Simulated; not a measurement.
# Effective band structure of VAu4, part 2 of 2

How much of the parent's band structure survives the superstructure in VAu4? Spin–orbit coupling is left out of the bands unless a step names it.

DFT, LDA, plane-wave PAW, default files, scalar-relativistic.

So far: Set-up; Unfolding onto the small cell.

## Step 2: Unfolding onto the small cell (continued)

The DOS has structure finer than the step of the table below, so its rows give means over 0.5 eV, whole bins alone (the curve runs from -11.1 to 6.97 eV). Peaks (eV: height): total -6.22: 11.3, -5.12: 10.7, -4.72: 11.9, -3.33: 12.9; Au 5d -6.22: 9.71, -5.12: 9.98, -4.72: 11.2, -3.33: 11.9; V 3d -0.23: 4.87, 0.07: 4.82, 1.27: 4.67; Au 6s -6.92: 1.68, -6.53: 1.05, -1.82: 0.977, 3.67: 0.708; Au 6p* -1.12: 0.315, 1.77: 0.469, 5.38: 1.03.

* holds the states left over by the projection beside any projected weight of its own, shared among the starred shells. The DOS by E, zero at the Fermi level; means over each step; values in states/eV/cell:

```
E (eV)  total    Au 5d     V 3d  Au 6s   Au 6p*    V 4s    V 4p*
 -10.0      0        0        0      0        0       0        0
  -9.5  0.124   5.6e-4   2.3e-5  0.102   5.0e-4  0.0209   1.7e-4
  -9.0  0.356  0.00498   3.2e-4  0.293  0.00225  0.0540   8.9e-4
  -8.5  0.550   0.0217  0.00149  0.451  0.00460  0.0694  0.00198
  -8.0  0.854   0.0835  0.00508  0.682  0.00791  0.0713  0.00381
  -7.5   1.17    0.292   0.0170  0.793  0.00984  0.0542  0.00467
  -7.0   3.70     2.07   0.0924   1.39   0.0199   0.120  0.00838
  -6.5   7.57     6.14    0.204  0.999   0.0292   0.190  0.00905
  -6.0   9.44     8.36    0.229  0.605   0.0536   0.177   0.0159
  -5.5   8.18     7.56    0.173  0.277   0.0784  0.0693   0.0225
  -5.0   9.29     8.67    0.173  0.263   0.0962  0.0675   0.0257
  -4.5   10.4     9.61    0.190  0.338    0.129   0.114   0.0339
  -4.0   9.20     8.34    0.314  0.328    0.118  0.0723   0.0305
  -3.5   9.81     8.96    0.309  0.316    0.104  0.0920   0.0262
  -3.0   7.65     6.93    0.294  0.230   0.0936  0.0716   0.0234
  -2.5   6.18     5.70    0.158  0.208   0.0573  0.0502   0.0144
  -2.0   3.26     2.18    0.334  0.580   0.0978  0.0408   0.0253
  -1.5   2.80     1.07    0.812  0.641    0.185  0.0494   0.0465
  -1.0   2.42    0.522     1.09  0.375    0.286  0.0762   0.0712
  -0.5   2.42    0.394     1.46  0.207    0.231  0.0680   0.0575
   0.0   5.08    0.713     3.86  0.182    0.181   0.104   0.0446
   0.5   2.83    0.379     1.78  0.273    0.198   0.153   0.0491
   1.0   4.84    0.536     3.29  0.446    0.355   0.128   0.0883
   1.5   4.27    0.423     2.58  0.596    0.423   0.144    0.106
   2.0   2.21    0.187    0.871  0.540    0.428  0.0817    0.107
   2.5   1.38   0.0961    0.376  0.400    0.357  0.0573   0.0892
   3.0   1.41   0.0803    0.271  0.536    0.368  0.0666   0.0920
   3.5   1.73   0.0850    0.295  0.680    0.446   0.111    0.111
   4.0   1.75   0.0811    0.197  0.605    0.567   0.163    0.142
   4.5   1.67   0.0622    0.137  0.466    0.689   0.146    0.172
   5.0   1.69   0.0482   0.0891  0.359    0.867   0.109    0.217
   5.5   1.79   0.0423   0.0651  0.357    0.972   0.106    0.243
   6.0   1.51   0.0323   0.0410  0.282    0.837   0.113    0.209
   6.5   1.54   0.0300   0.0357  0.260    0.855   0.150    0.214
```

This run's widths, added to any smearing of the DOS itself: Gaussian 0.1 eV, Lorentzian 0.2 eV. Intensity against binding energy, zero at the Fermi level; values in % of the maximum within 13 eV:

```
binding energy (eV)  21.2 eV  150 eV  1486.7 eV  5414.7 eV  5950 eV
               -1.0    0.927    1.82      0.664      0.652    0.654
               -0.5     1.79    4.71       1.05       1.00     1.01
                0.0     14.9    56.4       5.29       4.61     4.62
                0.5     13.9    46.8       6.15       5.81     5.86
                1.0     14.5    40.2       8.32       8.33     8.42
                1.5     18.3    33.0       14.1       14.5     14.6
                2.0     26.5    23.2       25.0       25.5     25.6
                2.5     56.4    30.5       55.9       55.9     55.9
                3.0     67.0    37.8       66.1       66.0     66.0
                3.5     87.3    46.8       86.6       86.5     86.5
                4.0     86.8    46.8       86.0       86.0     86.0
                4.5     96.1    47.7       96.0       96.1     96.1
                5.0     85.2    42.1       85.1       85.1     85.1
                5.5     79.4    39.8       79.3       79.4     79.4
                6.0     81.5    42.3       81.5       81.9     82.0
                6.5     61.7    33.5       62.1       63.1     63.2
                7.0     24.5    14.7       25.3       26.9     27.2
                7.5     6.57    4.47       7.20       8.26     8.44
                8.0     2.98    2.37       3.58       4.49     4.65
                8.5     1.63    1.42       2.06       2.68     2.79
                9.0     1.04   0.934       1.33       1.74     1.81
                9.5    0.720   0.555      0.834       1.00     1.03
               10.0    0.536   0.335      0.549      0.578    0.583
               10.5    0.432   0.266      0.435      0.451    0.453
               11.0    0.358   0.220      0.358      0.368    0.370
```

Maxima picked by a test of local sharpness, so broad peaks and shoulders can be missing; peaks within 0.45 eV of a curve's cut are left out. Valence peaks, by row:

```
photon energy (eV)  binding energy (eV)  height (% of the maximum within 13 eV)  main shell  its share (%)
              21.2                 6.15                                   86.07       Au 5d          97.78
              21.2                 5.15                                    86.8       Au 5d          98.38
              21.2                 4.65                                     100       Au 5d          98.49
              21.2                 4.15                                   89.45       Au 5d          97.67
              21.2                  3.3                                   96.89       Au 5d          97.49
              21.2                  2.8                                   64.19       Au 5d          97.04
              21.2                 2.45                                   57.37       Au 5d          97.42
              21.2                  0.2                                   26.07        V 3d          72.81
               150                  6.2                                   45.39       Au 5d          78.65
               150                 5.15                                   43.12       Au 5d          84.14
               150                 4.65                                    49.1       Au 5d          85.23
               150                  4.1                                   47.51       Au 5d          77.93
               150                  3.3                                   52.14       Au 5d          76.98
               150                 2.45                                   31.04       Au 5d          76.52
               150                 0.95                                   40.55        V 3d          91.44
               150                  0.2                                     100        V 3d          96.64
              1487                 6.15                                   86.17       Au 5d           98.5
              1487                 5.15                                   86.67       Au 5d          99.37
              1487                 4.65                                     100       Au 5d          99.34
              1487                 4.15                                   88.81       Au 5d          99.23
              1487                  3.3                                   95.97       Au 5d          99.27
              1487                  2.8                                   63.34       Au 5d          99.19
              1487                 2.45                                   56.86       Au 5d          99.13
              1487                  0.2                                    8.98       Au 5d          77.44
              5415                 6.15                                    86.8       Au 5d          97.37
              5415                 5.15                                   86.64       Au 5d             99
              5415                 4.65                                     100       Au 5d          98.92
              5415                 4.15                                   88.79       Au 5d          98.83
              5415                  3.3                                   95.88       Au 5d          98.95
              5415                  2.8                                   63.28       Au 5d          98.87
              5415                 2.45                                   56.89       Au 5d          98.66
              5415                  0.2                                   7.791       Au 5d          88.89
              5950                  6.2                                   86.93       Au 5d          96.97
              5950                 5.15                                   86.63       Au 5d          98.91
              5950                 4.65                                     100       Au 5d          98.83
              5950                 4.15                                    88.8       Au 5d          98.73
              5950                  3.3                                   95.88       Au 5d          98.86
              5950                  2.8                                   63.28       Au 5d          98.78
              5950                 2.45                                   56.91       Au 5d          98.55
              5950                  0.2                                    7.82       Au 5d          88.48
```

Shapes are the site's partial DOS without matrix elements, which overweights lines from ligand s bands. Table of intensity by emission energy less the core level's binding energy, zero at the Fermi level; read off at these points; values in % of the unpolarised maximum:

```
emission energy less the core level's binding energy (eV)  Au L-beta5  V L-alpha
                                                   -11.00        19.6     0.0994
                                                   -10.50        22.6      0.116
                                                   -10.00        26.3      0.138
                                                    -9.50        30.8      0.170
                                                    -9.00        36.3      0.229
                                                    -8.50        43.0      0.352
                                                    -8.00        50.9      0.636
                                                    -7.50        59.9       1.45
                                                    -7.00        69.5       4.38
                                                    -6.50        79.0       8.60
                                                    -6.00        87.5       9.71
                                                    -5.50        94.2       8.19
                                                    -5.00        98.5       8.17
                                                    -4.50       100.0       9.33
                                                    -4.00        98.6       13.4
                                                    -3.50        94.5       13.8
                                                    -3.00        88.0       13.1
                                                    -2.50        79.8       9.79
                                                    -2.00        70.7       17.3
                                                    -1.50        61.5       35.1
                                                    -1.00        52.8       47.0
                                                    -0.50        45.0       64.1
                                                    -0.22        41.1       98.9
                                                     0.00        38.3       69.2
                                                     0.50        32.6       7.43
                                                     1.00        27.8       2.50
```

Window up to 7.0 eV. Shell moments, by row:

```
element  shell  occupied states an atom  centre of occupied part (eV)  rms width of occupied part (eV)  centre up to the window's top (eV)  rms width up to the window's top (eV)
     Au     6s                    1.147                         -5.37                            2.544                               -1.92                                  4.826
     Au    6p*                   0.2131                        -2.631                                2                                3.17                                  3.276
     Au     5d                    9.659                        -4.429                            1.444                              -4.242                                   1.79
      V     4s                   0.7884                        -4.973                              2.5                             -0.5756                                  4.866
      V    4p*                   0.2234                          -2.8                            2.114                               3.091                                  3.377
      V     3d                    3.898                        -1.749                            1.936                             0.09167                                  2.111
```

Table of broadened DOS, unweighted empty DOS by E, zero at the Fermi level; read off at these points:

```
E (eV)  broadened DOS, unweighted empty DOS (states/eV/cell)
 -0.93                                                4.0e-5
 -0.72                                               0.00185
 -0.53                                                0.0372
 -0.33                                                 0.333
 -0.12                                                  1.38
 -0.03                                                  2.15
  0.07                                                  2.84
  0.28                                                  3.34
  0.47                                                  3.08
  0.68                                                  3.36
  0.88                                                  4.20
  1.07                                                  4.88
  1.18                                                  5.03
  1.27                                                  4.98
  1.48                                                  4.31
  1.68                                                  3.37
  1.88                                                  2.62
  2.08                                                  2.06
  2.27                                                  1.66
  2.48                                                  1.43
  2.67                                                  1.35
  2.77                                                  1.35
  2.98                                                  1.42
  3.17                                                  1.55
  3.38                                                  1.67
  3.58                                                  1.72
  3.77                                                  1.73
  3.98                                                  1.75
  4.17                                                  1.77
  4.38                                                  1.72
  4.58                                                  1.65
  4.78                                                  1.63
  4.97                                                  1.69
  5.17                                                  1.77
  5.38                                                  1.80
  5.58                                                  1.73
  5.78                                                  1.62
  5.97                                                  1.54
  6.17                                                  1.50
  6.38                                                  1.51
```

The spectra weight each projected shell by its atomic cross section (Dirac–Hartree–Slater) and angular factor, for unpolarised light with the analyser at 54.7° from the beam. Broadening, on top of any smearing of the DOS itself: a Gaussian of 0.1 eV and a Lorentzian of 0.2 eV plus 0 times the binding energy (full widths), Fermi edge at 20 K. Curves are cut 10 eV under the photon energy, above any shell that the free atom's threshold puts out of reach, or at the lower edge of the window: 11.2 eV at 21.2 eV, 11.2 eV at 150 eV, 11.2 eV at 1486.7 eV, 11.2 eV at 5414.7 eV and 11.2 eV at 5950 eV. A star in tables and legends marks shells that hold the states left over by the projection (2.0 % of the filled ones), a stand-in for orbitals that the files don't project on. Dipole terms alone, which is rough above 3 keV; no background, satellites or final-state effects.

Share of each shell in the spectrum's area (%), by photon energy:

```
shell  21.2 eV  150 eV  1486.7 eV  5414.7 eV  5950 eV
Au 6s      0.3     1.4        1.3        2.8      3.1
Au 5d     93.3    54.5       97.8       96.7     96.5
 V 3d      6.2    43.4        0.6        0.1      0.0
```

Cross sections used, in Mb an electron:

```
shell  21.2 eV  150 eV  1486.7 eV  5414.7 eV  5950 eV
Au 6s    0.081  0.0060     2.8e-4     3.0e-5   2.6e-5
Au 5d      3.0   0.027     0.0024     1.2e-4   9.5e-5
 V 3d      2.0    0.22     1.4e-4     7.1e-7   4.7e-7
```

States with weight above 0.08 nearest the zero at Γ of the zone, within the window kept, -9.0 to 1.7 eV (levels that the program groups as degenerate share a row):

```
E (eV)  weight, total  spin
 -3.29           0.58    up
 -3.29           0.58  down
 -2.45           0.27    up
 -1.95           0.24  down
 -0.75           0.29    up
 -0.36           0.24    up
  0.05           0.21    up
  0.25           0.26  down
  1.02           0.23  down
  1.11           0.25  down
```

States with weight above 0.08 nearest the zero at X of the zone, within the window kept, -9.0 to 1.7 eV (levels that the program groups as degenerate share a row):

```
E (eV)  weight, total  spin
 -0.49           0.57    up
 -0.34           0.09    up
 -0.21           0.47    up
  0.19           0.41    up
  0.33           0.19    up
  0.45           0.45  down
  0.73           0.41  down
  0.86           0.99    up
  0.87           0.23  down
  0.98           0.88  down
```

At this lattice the functional leaves a pressure of -11.1 GPa, which narrows the bands against the functional's own equilibrium. At the Fermi level the DOS is 4.50 states/eV a cell, and on the broadened curves V 3d holds 77 % of the total there.

## Step 3: Results

| Property | Result |
| --- | --- |
| least gap of the main run, on its meshes and path | under 0.05 eV or none |
| weight of the stored levels near the edges (6 eV each way at most) held by levels of under half a state | 73 %, in 30.1 levels a point |
| strongest listed peak within 13 eV of the zero, at 1486.7 eV | 4.7 eV binding, mostly Au 5d |
| strongest listed peak within 13 eV of the zero, at 21.2 eV | 4.7 eV binding, mostly Au 5d |
| Au 5d centre of the filled part | -4.43 eV (9.7 states an atom) |

In VAu4, 4 % of the unfolded weight of the stored levels near the edges (6 eV each way at most) lies in levels of weight 0.8 or more, which follow one band of the small cell, and 73 % in levels under 0.5 (counting the strongest levels, 40 or so a point); close or degenerate levels can share a band's weight without a visible splitting, and the cell has no clear gap on its mesh. At 21.2 eV the valence spectrum has its highest listed peaks within 10.8 eV at 3.3 eV (Au 5d), 4.2 eV (Au 5d), 4.7 eV (Au 5d), 5.2 eV (Au 5d) and 6.2 eV (Au 5d). At 1486.7 eV the valence spectrum has its highest listed peaks within 10.8 eV at 3.3 eV (Au 5d), 4.2 eV (Au 5d), 4.7 eV (Au 5d), 5.2 eV (Au 5d) and 6.2 eV (Au 5d). The shell named is the one with most of the intensity, cross sections included, not always the one with most states there. The state is magnetic, reached from one typed start; no other magnetic start was tried. The structure comes from a computed Materials Project entry, not from a measurement. Spin–orbit coupling is left out, which matters for the heavy atoms here. The small cell is a construct: the lattice that results if the sites told apart by the superstructure are taken as alike. No such crystal need exist. Point labels of the unfolded spectra are those of the small cell's ideal zone; band tables of other cells use their own zones, and a strained cell shifts the points a little. In an ordered cell, fractional weights come from the new period, which folds the small cell's bands onto each other and mixes them.

Run time: 56 s on 4 threads of Intel Xeon Platinum 8488C (Sapphire Rapids), shared host (SCF, states at listed k-points, bands and DOS, LDA, spin-polarised, VAu4, 5 atoms, k-mesh 10×10×10, cutoff 420 eV, dense mesh 14×14×14).

[Logs are printed without paths, hosts, clocks, repeated set-up lines and the standing remarks that a program may print on its own settings, such as how far it seeks lower states.]

[Hosts, paths, dates, database ids (printed as entryN), source tags and the programs' standing remarks are cut or masked in the printed files.]

[Maps of the electrostatic potential energy from the program leave out the sawtooth potential of an applied field or a dipole correction, so their vacuum need not be flat; work functions include it.]
